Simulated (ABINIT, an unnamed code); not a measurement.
## A GW run on AlP (F-43m) in ABINIT, with inputs changed

What do changed inputs do to GW on AlP (F-43m)?

Main program and level: ABINIT 10.8.3; PBE and many-body steps on it, plane waves.

### Step 1. Set-up

It takes space group F-43m (No. 216, cubic). The conventional cell has a = 5.473 Å, b = 5.473 Å, c = 5.473 Å, α = 90.00°, β = 90.00°, γ = 90.00°. Nearest to Al lie 4 P at 2.37 Å. Nearest to P lie 4 Al at 2.37 Å. Farther neighbours are not listed.

The cell and positions are those that the Materials Project relaxed with its own functionals (PBE, PBE+U or r2SCAN), kept fixed.

### Step 2. Screening, 6×6×6 mesh, 307 bands, screening to 283 eV

This step: ABINIT 10.8.3; RPA screening on PBE, plane waves, norm-conserving pseudopotentials.

The RPA dielectric matrix is built and inverted for each q.

File run.abi:

```
acell 3*1.0 Angstrom
rprim 
  -0.000000000000 2.736483713000 2.736483713000
  2.736483713000 -0.000000000000 2.736483713000
  2.736483713000 2.736483713000 -0.000000000000
ntypat 2
znucl 13 15
natom 2
typat 1 2
xred 
  0.000000000000 0.000000000000 0.000000000000
  0.750000000000 0.750000000000 0.750000000000
pp_dirpath "pseudos"
pseudos "Al.upf, P.upf"
ecut 18
ngkpt 6 6 6
nshiftk 1
shiftk 0 0 0
kptopt 1
chksymbreak 0
istwfk *1
occopt 1
irdwfk 1
optdriver 3
nband 307
ecuteps 10.4
inclvkb 2
awtr 1
symchi 1
indata_prefix "in"
outdata_prefix "out"
tmpdata_prefix "tmp"
```

Launch:

```
$ OMP_NUM_THREADS=1 mpirun -n 8 abinit run.abi > log
```

What it wrote:

```text
.Version 10.8.3 of ABINIT. v10.8.2 released Aug 2026.

 Symmetries : space group F-4 3 m (#216); Bravais cF (face-center cubic)
[... echo of the input left out ...]
== DATASET  1 ==================================================================
-   mpi_nproc: 8, omp_nthreads: 1 (-1 if OMP is not activated)

--- !DatasetInfo
iteration_state: {dtset: 1, }
dimensions: {natom: 2, nkpt: 16, mband: 307, nsppol: 1, nspinor: 1, nspden: 1, mpw: 1018, }
cutoff_energies: {ecut:  18.0, pawecutdg:  -1.0, }
electrons: {nelect:   8.00000000E+00, charge:   0.00000000E+00, occopt:   1.00000000E+00, tsmear:   1.00000000E-02, }

 SCREENING: Calculation of the susceptibility and dielectric matrices

 Based on a program developped by R.W. Godby, V. Olevano, G. Onida, and L. Reining.
 Incorporated in ABINIT by V. Olevano, G.-M. Rignanese, and M. Torrent.
.Using double precision arithmetic ; gwpc =  8

[... cell and pseudopotentials left out ...]
--------------------------------------------------------------------------------

 ==== K-mesh for the wavefunctions ====
 Number of points in the irreducible wedge :    16
[... list of points left out ...]
 Together with 24 symmetry operations and time-reversal symmetry
 yields   216 points in the full Brillouin Zone.

 ==== Q-mesh for the screening function ====
 Number of points in the irreducible wedge :    16
[... list of points left out ...]
 Together with 24 symmetry operations and time-reversal symmetry
 yields   216 points in the full Brillouin Zone.

 setmesh: FFT mesh size selected  =    25x   25x   25
          total number of points  =        15625

 vcoul_init : cutoff-mode = AUXILIARY_FUNCTION
 q-points for optical limit:   1
     1)      0.000010    0.000020    0.000030

- screening: taking advantage of time-reversal symmetry
- Maximum band index for partially occupied states nbvw = 4
- Remaining bands to be divided among processors   nbcw = 303
- Number of bands treated by each node ~37

 Number of electrons calculated from density =    8.0000; Expected =    8.0000
 average of density, n =  0.028926
 r_s =    2.0209
 omega_plasma =   16.4058 [eV]

 calculating chi0 at frequencies [eV] :
  1    0.000000E+00    0.000000E+00
  2    0.000000E+00    1.640582E+01

--------------------------------------------------------------------------------
  q-point number  1        q = ( 0.000000, 0.000000, 0.000000) [r.l.u.]
--------------------------------------------------------------------------------
[... chi0 elements left out ...]
 For q-point:  0.000010 0.000020 0.000030
  dielectric constant =   8.3297
  dielectric constant without local fields =   9.5864

  Average fulfillment of the sum rule on Im[epsilon] for q-point    1 :     94.76  [%]
[... wings left out ...]
  q-point number  2        q = ( 0.166667, 0.000000, 0.000000) [r.l.u.]
--------------------------------------------------------------------------------
[... chi0 elements left out ...]
  Average fulfillment of the sum rule on Im[epsilon] for q-point    2 :     95.09  [%]

 [... 14 further q-points ...]
```

It took 2.6 min on 8 MPI ranks of Arm Neoverse V2, shared host; peak memory 2.6 GiB.

This step gave:

```
ε∞ with local fields, on this mesh, along the program's q direction : 8.330
the same without local fields                                       : 9.586
plasma frequency                                                    : 16.41 eV
plane waves in the screening matrix                                 : 459
```

Local fields lower ε∞ by 13 %.

### Step 3. Base

The self-energy is evaluated for the states that the input lists, and the levels follow from it, in one-shot runs by the linearised quasiparticle equation.

This step: G0W0 on PBE, plane waves, norm-conserving pseudopotentials.

Edit run.abi of step 2 so:

```diff
@@ -23,8 +23,17 @@
 irdwfk 1
-optdriver 3
+optdriver 4
 nband 307
+gwcalctyp 0
+ecutsigx 18
+symsigma 1
+nkptgw 2
+kptgw 
+  0.0000000000 0.0000000000 0.0000000000
+  0.5000000000 0.5000000000 0.0000000000
+bdgw 
+  2 8
+  3 6
 ecuteps 10.4
-inclvkb 2
-awtr 1
-symchi 1
+irdscr 1
+ppmodel 1
 indata_prefix "in"
```

What it wrote:

```text
.Version 10.8.3 of ABINIT. v10.8.2 released Aug 2026.

 Symmetries : space group F-4 3 m (#216); Bravais cF (face-center cubic)
[... echo of the input left out ...]
== DATASET  1 ==================================================================
-   mpi_nproc: 8, omp_nthreads: 1 (-1 if OMP is not activated)

--- !DatasetInfo
iteration_state: {dtset: 1, }
dimensions: {natom: 2, nkpt: 16, mband: 307, nsppol: 1, nspinor: 1, nspden: 1, mpw: 1018, }
cutoff_energies: {ecut:  18.0, pawecutdg:  -1.0, }
electrons: {nelect:   8.00000000E+00, charge:   0.00000000E+00, occopt:   1.00000000E+00, tsmear:   1.00000000E-02, }

 SIGMA: Calculation of the GW corrections

 Based on a program developped by R.W. Godby, V. Olevano, G. Onida, and L. Reining.
 Incorporated in ABINIT by V. Olevano, G.-M. Rignanese, and M. Torrent.
.Using double precision arithmetic ; gwpc =  8

[... cell and pseudopotentials left out ...]
--------------------------------------------------------------------------------

 ==== K-mesh for the wavefunctions ====
 Number of points in the irreducible wedge :    16
[... list of points left out ...]
 Together with 24 symmetry operations and time-reversal symmetry
 yields   216 points in the full Brillouin Zone.

 ==== Q-mesh for screening function ====
 Number of points in the irreducible wedge :    16
[... list of points left out ...]
 Together with 24 symmetry operations and time-reversal symmetry
 yields   216 points in the full Brillouin Zone.

 vcoul_init : cutoff-mode = AUXILIARY_FUNCTION
 q-points for optical limit:   1
     1)      0.000010    0.000020    0.000030
 setmesh: FFT mesh size selected  =    27x   27x   27
          total number of points  =        19683

 Number of electrons calculated from density =    8.0000; Expected =    8.0000
 average of density, n =  0.028926
 r_s =    2.0209
 omega_plasma =   16.4058 [eV]

 === KS Band Gaps ===
  >>>> For spin  1
   Minimum direct gap =   3.2230 [eV], located at k-point      :   0.0000  0.0000  0.0000
   Fundamental gap    =   1.5875 [eV], Top of valence bands at :   0.0000  0.0000  0.0000
                                       Bottom of conduction at :   0.5000  0.5000  0.0000
 SIGMA fundamental parameters:
 PLASMON POLE MODEL  1
 number of plane-waves for SigmaX                  965
 number of plane-waves for SigmaC and W            459
 number of plane-waves for wavefunctions           965
 number of bands                                   307
 number of independent spin polarizations            1
 number of spinorial components                      1
 number of k-points in IBZ                          16
 number of q-points in IBZ                          16
 number of symmetry operations                      24
 number of k-points in BZ                          216
 number of q-points in BZ                          216
 number of frequencies for dSigma/dE                 9
 frequency step for dSigma/dE [eV]                0.25
 number of omega for Sigma on real axis              0
 max omega for Sigma on real axis  [eV]           0.00
 zcut for avoiding poles [eV]                     0.10

 EPSILON^-1 parameters (SCR file):
 dimension of the eps^-1 matrix on file            459
 dimension of the eps^-1 matrix used               459
 number of plane-waves for wavefunctions           965
 number of bands                                   307
 number of q-points in IBZ                          16
 number of frequencies                               2
 number of real frequencies                          1
 number of imag frequencies                          1

 matrix elements of self-energy operator (all in [eV])

 Perturbative Calculation

--- !SelfEnergy_ee
iteration_state: {dtset: 1, }
kpoint     : [   0.000,    0.000,    0.000, ]
spin       : 1
KS_gap     :    3.223
QP_gap     :    4.134
Delta_QP_KS:    0.911
data: !SigmaeeData |
     Band     E0 <VxcDFT>   SigX SigC(E0)      Z dSigC/dE  Sig(E)    E-E0       E
        2   3.774 -11.875 -14.037   1.061   0.764  -0.309 -12.716  -0.841   2.933
        3   3.774 -11.875 -14.037   1.061   0.764  -0.309 -12.716  -0.841   2.933
        4   3.774 -11.875 -14.037   1.061   0.764  -0.309 -12.716  -0.841   2.933
        5   6.997 -10.060  -5.680  -4.290   0.778  -0.285  -9.990   0.070   7.067
        6   8.322  -9.522  -4.977  -4.350   0.775  -0.290  -9.371   0.151   8.473
        7   8.322  -9.522  -4.977  -4.350   0.775  -0.290  -9.371   0.151   8.473
        8   8.322  -9.522  -4.977  -4.350   0.775  -0.290  -9.371   0.151   8.473

--- !SelfEnergy_ee
iteration_state: {dtset: 1, }
kpoint     : [   0.500,    0.500,    0.000, ]
spin       : 1
KS_gap     :    3.678
QP_gap     :    4.601
Delta_QP_KS:    0.923
data: !SigmaeeData |
     Band     E0 <VxcDFT>   SigX SigC(E0)      Z dSigC/dE  Sig(E)    E-E0       E
        3   1.684 -10.943 -13.997   1.823   0.753  -0.328 -11.870  -0.927   0.756
        4   1.684 -10.943 -13.997   1.823   0.753  -0.328 -11.870  -0.927   0.756
        5   5.362  -8.272  -4.607  -3.670   0.793  -0.261  -8.276  -0.004   5.358
        6   6.246  -8.990  -5.063  -3.788   0.789  -0.267  -8.881   0.109   6.355

== END DATASET(S) ==============================================================
================================================================================

 -outvars: echo values of variables after computation  --------
           etotal      0.0000000000E+00
            nband         307
             nkpt          16
          spgroup         216
 [... the other variables as echoed above ...]

 Calculation completed.
```

Wall time 77 s (8 MPI ranks); peak memory 3.5 GiB.

Numbers from this step:

```yaml
g0w0_gap_on_the_points_computed: 2.425 eV
starting_gap_on_the_mesh: 1.587 eV
k_of_the_valence_top: 0, 0, 0
k_of_the_conduction_bottom: 0.5, 0.5, 0
z_at_the_valence_top: 0.764
z_at_the_conduction_bottom: 0.793
least_direct_g0w0_gap_on_the_computed_points: 4.134 eV
```

The gap on the mesh goes from 1.59 eV to 2.42 eV, a correction of +0.84 eV.

### Step 4. Exchange cutoff

Edit run.abi of step 3 so:

```diff
@@ -26,3 +26,3 @@
 gwcalctyp 0
-ecutsigx 18
+ecutsigx 36
 symsigma 1
```

What it wrote:

```text
.Version 10.8.3 of ABINIT. v10.8.2 released Aug 2026.

 Symmetries : space group F-4 3 m (#216); Bravais cF (face-center cubic)
[... echo of the input left out ...]
== DATASET  1 ==================================================================
-   mpi_nproc: 8, omp_nthreads: 1 (-1 if OMP is not activated)

--- !DatasetInfo
iteration_state: {dtset: 1, }
dimensions: {natom: 2, nkpt: 16, mband: 307, nsppol: 1, nspinor: 1, nspden: 1, mpw: 1018, }
cutoff_energies: {ecut:  18.0, pawecutdg:  -1.0, }
electrons: {nelect:   8.00000000E+00, charge:   0.00000000E+00, occopt:   1.00000000E+00, tsmear:   1.00000000E-02, }

 SIGMA: Calculation of the GW corrections

 Based on a program developped by R.W. Godby, V. Olevano, G. Onida, and L. Reining.
 Incorporated in ABINIT by V. Olevano, G.-M. Rignanese, and M. Torrent.
.Using double precision arithmetic ; gwpc =  8

[... cell and pseudopotentials left out ...]
--------------------------------------------------------------------------------

 ==== K-mesh for the wavefunctions ====
 Number of points in the irreducible wedge :    16
[... list of points left out ...]
 Together with 24 symmetry operations and time-reversal symmetry
 yields   216 points in the full Brillouin Zone.

 ==== Q-mesh for screening function ====
 Number of points in the irreducible wedge :    16
[... list of points left out ...]
 Together with 24 symmetry operations and time-reversal symmetry
 yields   216 points in the full Brillouin Zone.

 vcoul_init : cutoff-mode = AUXILIARY_FUNCTION
 q-points for optical limit:   1
     1)      0.000010    0.000020    0.000030
 setmesh: FFT mesh size selected  =    36x   36x   36
          total number of points  =        46656

 Number of electrons calculated from density =    8.0000; Expected =    8.0000
[...]
number of omega for Sigma on real axis              0
 max omega for Sigma on real axis  [eV]           0.00
 zcut for avoiding poles [eV]                     0.10

 EPSILON^-1 parameters (SCR file):
 dimension of the eps^-1 matrix on file            459
 dimension of the eps^-1 matrix used               459
 number of plane-waves for wavefunctions           965
 number of bands                                   307
 number of q-points in IBZ                          16
 number of frequencies                               2
 number of real frequencies                          1
 number of imag frequencies                          1

 matrix elements of self-energy operator (all in [eV])

 Perturbative Calculation

--- !SelfEnergy_ee
iteration_state: {dtset: 1, }
kpoint     : [   0.000,    0.000,    0.000, ]
spin       : 1
KS_gap     :    3.223
QP_gap     :    4.134
Delta_QP_KS:    0.911
data: !SigmaeeData |
     Band     E0 <VxcDFT>   SigX SigC(E0)      Z dSigC/dE  Sig(E)    E-E0       E
        2   3.774 -11.875 -14.037   1.061   0.764  -0.309 -12.716  -0.841   2.933
        3   3.774 -11.875 -14.037   1.061   0.764  -0.309 -12.716  -0.841   2.933
        4   3.774 -11.875 -14.037   1.061   0.764  -0.309 -12.716  -0.841   2.933
[...]
--- !SelfEnergy_ee
iteration_state: {dtset: 1, }
kpoint     : [   0.500,    0.500,    0.000, ]
spin       : 1
KS_gap     :    3.678
QP_gap     :    4.601
Delta_QP_KS:    0.923
data: !SigmaeeData |
     Band     E0 <VxcDFT>   SigX SigC(E0)      Z dSigC/dE  Sig(E)    E-E0       E
[...]
5   5.362  -8.272  -4.607  -3.670   0.793  -0.261  -8.276  -0.004   5.358
        6   6.246  -8.990  -5.063  -3.788   0.789  -0.267  -8.881   0.109   6.355

== END DATASET(S) ==============================================================
================================================================================

 -outvars: echo values of variables after computation  --------
           etotal      0.0000000000E+00
            nband         307
             nkpt          16
          spgroup         216
 [... the other variables as echoed above ...]

 Calculation completed.
```

Run time: 79 s. Hardware: 8 MPI ranks; peak memory 3.5 GiB.

This step gave:

```
G0W0 gap on the points computed              : 2.425 eV
starting gap on the mesh                     : 1.587 eV
k of the valence top                         : 0, 0, 0
k of the conduction bottom                   : 0.5, 0.5, 0
Z at the valence top                         : 0.764
Z at the conduction bottom                   : 0.793
least direct G0W0 gap on the computed points : 4.134 eV
```

### Step 5. Unknown plasmon-pole model

Edit run.abi of step 4 so:

```diff
@@ -26,3 +26,3 @@
 gwcalctyp 0
-ecutsigx 36
+ecutsigx 18
 symsigma 1
@@ -37,3 +37,3 @@
 irdscr 1
-ppmodel 1
+ppmodel 7
 indata_prefix "in"
```

What it wrote:

```text
.Version 10.8.3 of ABINIT. v10.8.2 released Aug 2026.

 Symmetries : space group F-4 3 m (#216); Bravais cF (face-center cubic)
================================================================================
 Values of the parameters that define the memory need of the present run
     intxc =       0    ionmov =       0      iscf =       7    lmnmax =       6
     lnmax =       6     mgfft =      30  mpssoang =       3    mqgrid =    3001
     natom =       2  nloc_mem =       1    nspden =       1   nspinor =       1
    nsppol =       1      nsym =      24    n1xccc =    2501    ntypat =       2
    occopt =       1   xclevel =       2
-    mband =         307        mffmem =           1         mkmem =           2
       mpw =        1018          nfft =       27000          nkpt =          16
================================================================================
  Rough estimation (10% accuracy) of disk space for files :
================================================================================

--------------------------------------------------------------------------------
------------- Echo of variables that govern the present computation ------------
--------------------------------------------------------------------------------
 -outvars: echo values of preprocessed input variables --------
            acell      1.8897261259E+00  1.8897261259E+00  1.8897261259E+00 Bohr

             bdgw           2       8       3       6
      chksymbreak           0
             ecut      1.80000000E+01 Hartree
          ecuteps      1.04000000E+01 Hartree
         ecutsigx      1.80000000E+01 Hartree
          ecutwfn      1.80000000E+01 Hartree
-          fftalg         312
           irdscr           1
           irdwfk           1

[...]
pspatm : epsatm=    4.08140545
         --- l  ekb(1:nproj) -->
[...]
pspatm: atomic psp has been read  and splines computed

- P Generated using ONCVPSP code by D. R. Hamann
- 15.00000   5.00000  171031                  znucl, zion, pspdat
12 -101130 2 -1 1298                          pspcod,pspxc,lmax,lloc,mmax
     nproj     2     2     2
  pspatm : epsatm=    8.05910421
         --- l  ekb(1:nproj) -->
[...]
1    3.369366    0.884600
             2   -3.154982   -0.827415
 pspatm: atomic psp has been read  and splines computed

   9.71240773E+01                                ecore*ucvol(ha*bohr**3)
--------------------------------------------------------------------------------

 ==== K-mesh for the wavefunctions ====
 Number of points in the irreducible wedge :    16
 Reduced coordinates and weights :

     1)     0.00000000E+00  0.00000000E+00  0.00000000E+00       0.00463
     2)     1.66666667E-01  0.00000000E+00  0.00000000E+00       0.03704
     3)     3.33333333E-01  0.00000000E+00  0.00000000E+00       0.03704
[...]
Together with 24 symmetry operations and time-reversal symmetry
 yields   216 points in the full Brillouin Zone.

 ==== Q-mesh for screening function ====
 Number of points in the irreducible wedge :    16
 Reduced coordinates and weights :

[...]
15)    -3.33333333E-01  3.33333333E-01  1.66666667E-01       0.11111
    16)    -3.33333333E-01  5.00000000E-01  1.66666667E-01       0.05556

 Together with 24 symmetry operations and time-reversal symmetry
 yields   216 points in the full Brillouin Zone.

 vcoul_init : cutoff-mode = AUXILIARY_FUNCTION
 q-points for optical limit:   1
     1)      0.000010    0.000020    0.000030
 setmesh: FFT mesh size selected  =    27x   27x   27
          total number of points  =        19683

 Number of electrons calculated from density =    8.0000; Expected =    8.0000
 average of density, n =  0.028926
 r_s =    2.0209
 omega_plasma =   16.4058 [eV]

--- !BUG
message: |
    Wrong ppm%model: 7

--- !BUG
message: |
    Wrong ppm%model: 7

--- from the log ---
Wrong ppm%model: 7
```

Elapsed: 2.1 s, on 8 MPI ranks; peak memory 0.19 GiB.

The run stopped with an error after 2.1 s.

The program's words: Wrong ppm%model: 7

The fault put into this input: unknown plasmon-pole model.

### Step 6. Side by side

Times are wall times on 8 MPI ranks of Arm Neoverse V2, shared host, good to a factor of about two. A run's time includes the screening step that it read.

```
            run   mesh  bands  screening cutoff (eV)  DFT gap (eV)  gap on the mesh (eV)  direct (eV)  ε∞ used     time
           base  6×6×6    307                    283         1.587                 2.425        4.134     8.33  3.9 min
exchange cutoff  6×6×6    307                    283         1.587                 2.425        4.134     8.33  3.9 min
```

### Step 7. Outcome

- base: 2.425 eV
- exchange cutoff: 2.425 eV
- known limits: not at the basis limit

Exchange cutoff: no change against base (keys changed: ecutsigx). Bands and cutoff are finite, so the gap is not at the basis limit. The miss can reach some tenths of an eV and take either sign; the mesh is an error of its own. In the G0W0 runs levels were corrected at 2 k points alone, so a gap called «on the mesh» is the least over those, and an edge elsewhere would be missed.

[Paths, hosts, dates, memory and timing lines, banners, echoed tables and standing remarks are left out of the program output.]

[Logs are printed without paths, hosts, clocks, repeated set-up lines and the standing remarks that a program may print on its own settings, such as how far it seeks lower states.]

[Runs of the session that timed out or met a known fault of the program may be left out.]

[Hosts, paths, dates, database ids (printed as entryN), source tags and the programs' standing remarks are cut or masked in the printed files.]

[G0W0 gaps are taken among the corrected bands and points alone; a level outside them can change the order at an edge.]

[Where the unnamed code stands beside ABINIT at settings called matched, ABINIT's density can come from a denser mesh and the files from another edition; pairs whose starting gaps differed by over 0.03 eV were left out, so agreement reads better than it is.]
